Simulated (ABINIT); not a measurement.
# KBr (Pm-3m): G0W0 in ABINIT against the wavefunction cutoff in GW, part 2 of 2

Wanted: the cheapest wavefunction cutoff in GW that holds the gap of KBr (Pm-3m).

ABINIT 10.8.3; LDA and many-body steps on it, plane waves. Known limits of the many-body steps: not at the basis limit; no spin-orbit coupling; coarse k mesh.

So far. Step 2 (Screening, 2×2×2 mesh, 35 bands, screening to 106.1 eV): Local fields lower ε∞ by 15 %. On a Γ-centred mesh this coarse the value itself is usually too large, while a short band sum pulls it down. Step 5 (16 Ha): The gap on the mesh goes from 3.47 eV to 5.70 eV, a correction of +2.23 eV.

**6. Screening, 2×2×2 mesh, 35 bands, screening to 106.1 eV**

This step: RPA screening on LDA, plane waves, norm-conserving pseudopotentials.

The input, run.abi:

```
acell 3*1.0 Angstrom
rprim 
  4.043499000000 0.000000000000 0.000000000000
  0.000000000000 4.043499000000 0.000000000000
  0.000000000000 0.000000000000 4.043499000000
ntypat 2
znucl 19 35
natom 2
typat 1 2
xred 
  0.000000000000 0.000000000000 0.000000000000
  0.500000000000 0.500000000000 0.500000000000
pp_dirpath "pseudos"
pseudos "K.upf, Br.upf"
ecut 32
ngkpt 2 2 2
nshiftk 1
shiftk 0 0 0
kptopt 1
chksymbreak 0
istwfk *1
occopt 1
irdwfk 1
optdriver 3
nband 35
ecuteps 3.9
inclvkb 2
awtr 1
symchi 1
ecutwfn 24
indata_prefix "in"
outdata_prefix "out"
tmpdata_prefix "tmp"
```

On the command line:

```console
> OMP_NUM_THREADS=1 mpirun -n 4 abinit run.abi > log
```

Output:

```text
.Version 10.8.3 of ABINIT. v10.8.2 released Aug 2026.

 Symmetries : space group Pm -3 m (#221); Bravais cP (primitive cubic)
[... echo of the input left out ...]
== DATASET  1 ==================================================================
-   mpi_nproc: 4, omp_nthreads: 1 (-1 if OMP is not activated)

--- !DatasetInfo
iteration_state: {dtset: 1, }
dimensions: {natom: 2, nkpt: 4, mband: 35, nsppol: 1, nspinor: 1, nspden: 1, mpw: 2517, }
cutoff_energies: {ecut:  24.0, pawecutdg:  -1.0, }
[...]
--------------------------------------------------------------------------------
[... chi0 elements left out ...]
 For q-point:  0.000010 0.000020 0.000030
  dielectric constant =   3.7564
  dielectric constant without local fields =   4.4118

  Average fulfillment of the sum rule on Im[epsilon] for q-point    1 :     47.39  [%]
[... wings left out ...]
  q-point number  2        q = ( 0.500000, 0.000000, 0.000000) [r.l.u.]
--------------------------------------------------------------------------------
[... chi0 elements left out ...]
  Average fulfillment of the sum rule on Im[epsilon] for q-point    2 :     62.77  [%]

 [... 2 further q-points ...]
```

Wall time 2.3 s (4 MPI ranks of Arm Neoverse V2, shared host); peak memory 0.09 GiB; 8.7 s of CPU time.

This step gave:

| Item | Value |
| --- | --- |
| ε∞ with local fields, on this mesh, along the program's q direction | 3.756 |
| the same without local fields | 4.412 |
| plasma frequency | 18.27 eV |
| plane waves in the screening matrix | 171 |

**7. 24 Ha**

This step: G0W0 on LDA, plane waves, norm-conserving pseudopotentials.

Edit run.abi of step 6 so:

```diff
@@ -23,8 +23,17 @@
 irdwfk 1
-optdriver 3
+optdriver 4
 nband 35
+gwcalctyp 0
+ecutsigx 24
+symsigma 1
+nkptgw 2
+kptgw 
+  0.5000000000 0.5000000000 0.0000000000
+  0.0000000000 0.0000000000 0.0000000000
+bdgw 
+  6 10
+  6 11
 ecuteps 3.9
-inclvkb 2
-awtr 1
-symchi 1
+irdscr 1
+ppmodel 1
 ecutwfn 24
```

Output:

```text
.Version 10.8.3 of ABINIT. v10.8.2 released Aug 2026.

 Symmetries : space group Pm -3 m (#221); Bravais cP (primitive cubic)
[... echo of the input left out ...]
== DATASET  1 ==================================================================
-   mpi_nproc: 4, omp_nthreads: 1 (-1 if OMP is not activated)

--- !DatasetInfo
iteration_state: {dtset: 1, }
dimensions: {natom: 2, nkpt: 4, mband: 35, nsppol: 1, nspinor: 1, nspden: 1, mpw: 2517, }
cutoff_energies: {ecut:  24.0, pawecutdg:  -1.0, }
[...]
Band     E0 <VxcDFT>   SigX SigC(E0)      Z dSigC/dE  Sig(E)    E-E0       E
[...]
10   6.528  -8.328  -3.363  -2.841   0.848  -0.179  -6.526   1.802   8.330
       11   6.528  -8.328  -3.363  -2.841   0.848  -0.179  -6.526   1.802   8.330

== END DATASET(S) ==============================================================
================================================================================

 -outvars: echo values of variables after computation  --------
           etotal      0.0000000000E+00
            nband          35
             nkpt           4
          spgroup         221
 [... the other variables as echoed above ...]

 Calculation completed.
```

Wall time 2.6 s (4 MPI ranks); peak memory 0.11 GiB; 10 s of CPU time.

Numbers from this step:

| Item | Value |
| --- | --- |
| G0W0 gap on the points computed | 5.7 eV |
| starting gap on the mesh | 3.473 eV |
| k of the valence top | 0.5, 0.5, 0 |
| k of the conduction bottom | 0, 0, 0 |
| least direct G0W0 gap on the computed points | 6.004 eV |

Against the run before, the gap moves by −0.001 eV.

**8. Screening, 2×2×2 mesh, 35 bands, screening to 106.1 eV**

This step: RPA screening on LDA, plane waves, norm-conserving pseudopotentials.

Edit run.abi of step 7 so:

```diff
@@ -23,18 +23,8 @@
 irdwfk 1
-optdriver 4
+optdriver 3
 nband 35
-gwcalctyp 0
-ecutsigx 24
-symsigma 1
-nkptgw 2
-kptgw 
-  0.5000000000 0.5000000000 0.0000000000
-  0.0000000000 0.0000000000 0.0000000000
-bdgw 
-  6 10
-  6 11
 ecuteps 3.9
-irdscr 1
-ppmodel 1
-ecutwfn 24
+inclvkb 2
+awtr 1
+symchi 1
 indata_prefix "in"
```

Output:

```text
.Version 10.8.3 of ABINIT. v10.8.2 released Aug 2026.

 Symmetries : space group Pm -3 m (#221); Bravais cP (primitive cubic)
[... echo of the input left out ...]
== DATASET  1 ==================================================================
-   mpi_nproc: 4, omp_nthreads: 1 (-1 if OMP is not activated)

--- !DatasetInfo
iteration_state: {dtset: 1, }
dimensions: {natom: 2, nkpt: 4, mband: 35, nsppol: 1, nspinor: 1, nspden: 1, mpw: 3900, }
cutoff_energies: {ecut:  32.0, pawecutdg:  -1.0, }
[...]
--------------------------------------------------------------------------------
[... chi0 elements left out ...]
 For q-point:  0.000010 0.000020 0.000030
  dielectric constant =   3.7564
  dielectric constant without local fields =   4.4117

  Average fulfillment of the sum rule on Im[epsilon] for q-point    1 :     47.39  [%]
[... wings left out ...]
  q-point number  2        q = ( 0.500000, 0.000000, 0.000000) [r.l.u.]
--------------------------------------------------------------------------------
[... chi0 elements left out ...]
  Average fulfillment of the sum rule on Im[epsilon] for q-point    2 :     62.77  [%]

 [... 2 further q-points ...]
```

Run time: 2.5 s. Hardware: 4 MPI ranks; peak memory 0.11 GiB.

Numbers from this step:

```yaml
eps_infinity_with_local_fields_on_this_mesh_along_the_program_s_q_direction: 3.756
the_same_without_local_fields: 4.412
plasma_frequency: 18.27 eV
plane_waves_in_the_screening_matrix: 171
```

**9. 32 Ha**

This step: G0W0 on LDA, plane waves, norm-conserving pseudopotentials.

Edit run.abi of step 8 so:

```diff
@@ -23,8 +23,17 @@
 irdwfk 1
-optdriver 3
+optdriver 4
 nband 35
+gwcalctyp 0
+ecutsigx 32
+symsigma 1
+nkptgw 2
+kptgw 
+  0.5000000000 0.5000000000 0.0000000000
+  0.0000000000 0.0000000000 0.0000000000
+bdgw 
+  6 10
+  6 11
 ecuteps 3.9
-inclvkb 2
-awtr 1
-symchi 1
+irdscr 1
+ppmodel 1
 indata_prefix "in"
```

Output:

```text
.Version 10.8.3 of ABINIT. v10.8.2 released Aug 2026.

 Symmetries : space group Pm -3 m (#221); Bravais cP (primitive cubic)
[... echo of the input left out ...]
== DATASET  1 ==================================================================
-   mpi_nproc: 4, omp_nthreads: 1 (-1 if OMP is not activated)

--- !DatasetInfo
iteration_state: {dtset: 1, }
dimensions: {natom: 2, nkpt: 4, mband: 35, nsppol: 1, nspinor: 1, nspden: 1, mpw: 3900, }
cutoff_energies: {ecut:  32.0, pawecutdg:  -1.0, }
[...]
Band     E0 <VxcDFT>   SigX SigC(E0)      Z dSigC/dE  Sig(E)    E-E0       E
[...]
10   6.528  -8.328  -3.363  -2.842   0.848  -0.179  -6.527   1.802   8.329
       11   6.528  -8.328  -3.363  -2.842   0.848  -0.179  -6.527   1.802   8.329

== END DATASET(S) ==============================================================
================================================================================

 -outvars: echo values of variables after computation  --------
           etotal      0.0000000000E+00
            nband          35
             nkpt           4
          spgroup         221
 [... the other variables as echoed above ...]

 Calculation completed.
```

Elapsed: 2.7 s, on 4 MPI ranks; peak memory 0.13 GiB.

Numbers from this step:

```yaml
g0w0_gap_on_the_points_computed: 5.699 eV
starting_gap_on_the_mesh: 3.473 eV
k_of_the_valence_top: 0.5, 0.5, 0
k_of_the_conduction_bottom: 0, 0, 0
least_direct_g0w0_gap_on_the_computed_points: 6.003 eV
```

Against the run before, the gap moves by −0.001 eV.

**10. Side by side**

Times are wall times on 4 MPI ranks of Arm Neoverse V2, shared host, good to a factor of about two. A run's time includes the screening step that it read.

| run | mesh | bands | screening cutoff (eV) | DFT gap (eV) | gap on the mesh (eV) | direct (eV) | ε∞ used | time |
| --- | --- | --- | --- | --- | --- | --- | --- | --- |
| 9.6 Ha | 2×2×2 | 35 | 106.1 | 3.473 | 5.709 | 6.011 | 3.77 | 4.3 s |
| 16 Ha | 2×2×2 | 35 | 106.1 | 3.473 | 5.701 | 6.005 | 3.76 | 4.7 s |
| 24 Ha | 2×2×2 | 35 | 106.1 | 3.473 | 5.700 | 6.004 | 3.76 | 4.9 s |
| 32 Ha | 2×2×2 | 35 | 106.1 | 3.473 | 5.699 | 6.003 | 3.76 | 5.2 s |

**11. What came out**

| Item | Value |
| --- | --- |
| 9.6 Ha | 5.709 eV |
| 16 Ha | 5.701 eV |
| 24 Ha | 5.700 eV |
| 32 Ha | 5.699 eV |
| known limits | not at the basis limit; no spin-orbit coupling; coarse k mesh |

What this shows: The setting moved: wavefunction cutoff in GW. From 9.6 Ha to 32 Ha the gap moves by −0.01 eV. It holds to 0.03 eV from 9.6 Ha on. Bands and screening cutoff are coupled, so a series along one setting does not show full convergence. The exchange cutoff follows the wavefunction cutoff here. Bands and cutoff are finite, so the gap is not at the basis limit. The miss can reach some tenths of an eV and take either sign; the mesh is an error of its own. In the G0W0 runs levels were corrected at 2 k points alone, so a gap called «on the mesh» is the least over those, and an edge elsewhere would be missed. The 2×2×2 mesh is coarse for this cell, which bears on the long-range parts of exchange and screening. The many-body steps are scalar-relativistic: spin-orbit coupling is not in them.

[Paths, hosts, dates, memory and timing lines, banners, echoed tables and standing remarks are left out of the program output.]

[Logs are printed without paths, hosts, clocks, repeated set-up lines and the standing remarks that a program may print on its own settings, such as how far it seeks lower states.]

[Runs of the session that timed out or met a known fault of the program may be left out.]

[Hosts, paths, dates, database ids (printed as entryN), source tags and the programs' standing remarks are cut or masked in the printed files.]

[G0W0 gaps are taken among the corrected bands and points alone; a level outside them can change the order at an edge.]

[Where the unnamed code stands beside ABINIT at settings called matched, ABINIT's density can come from a denser mesh and the files from another edition; pairs whose starting gaps differed by over 0.03 eV were left out, so agreement reads better than it is.]
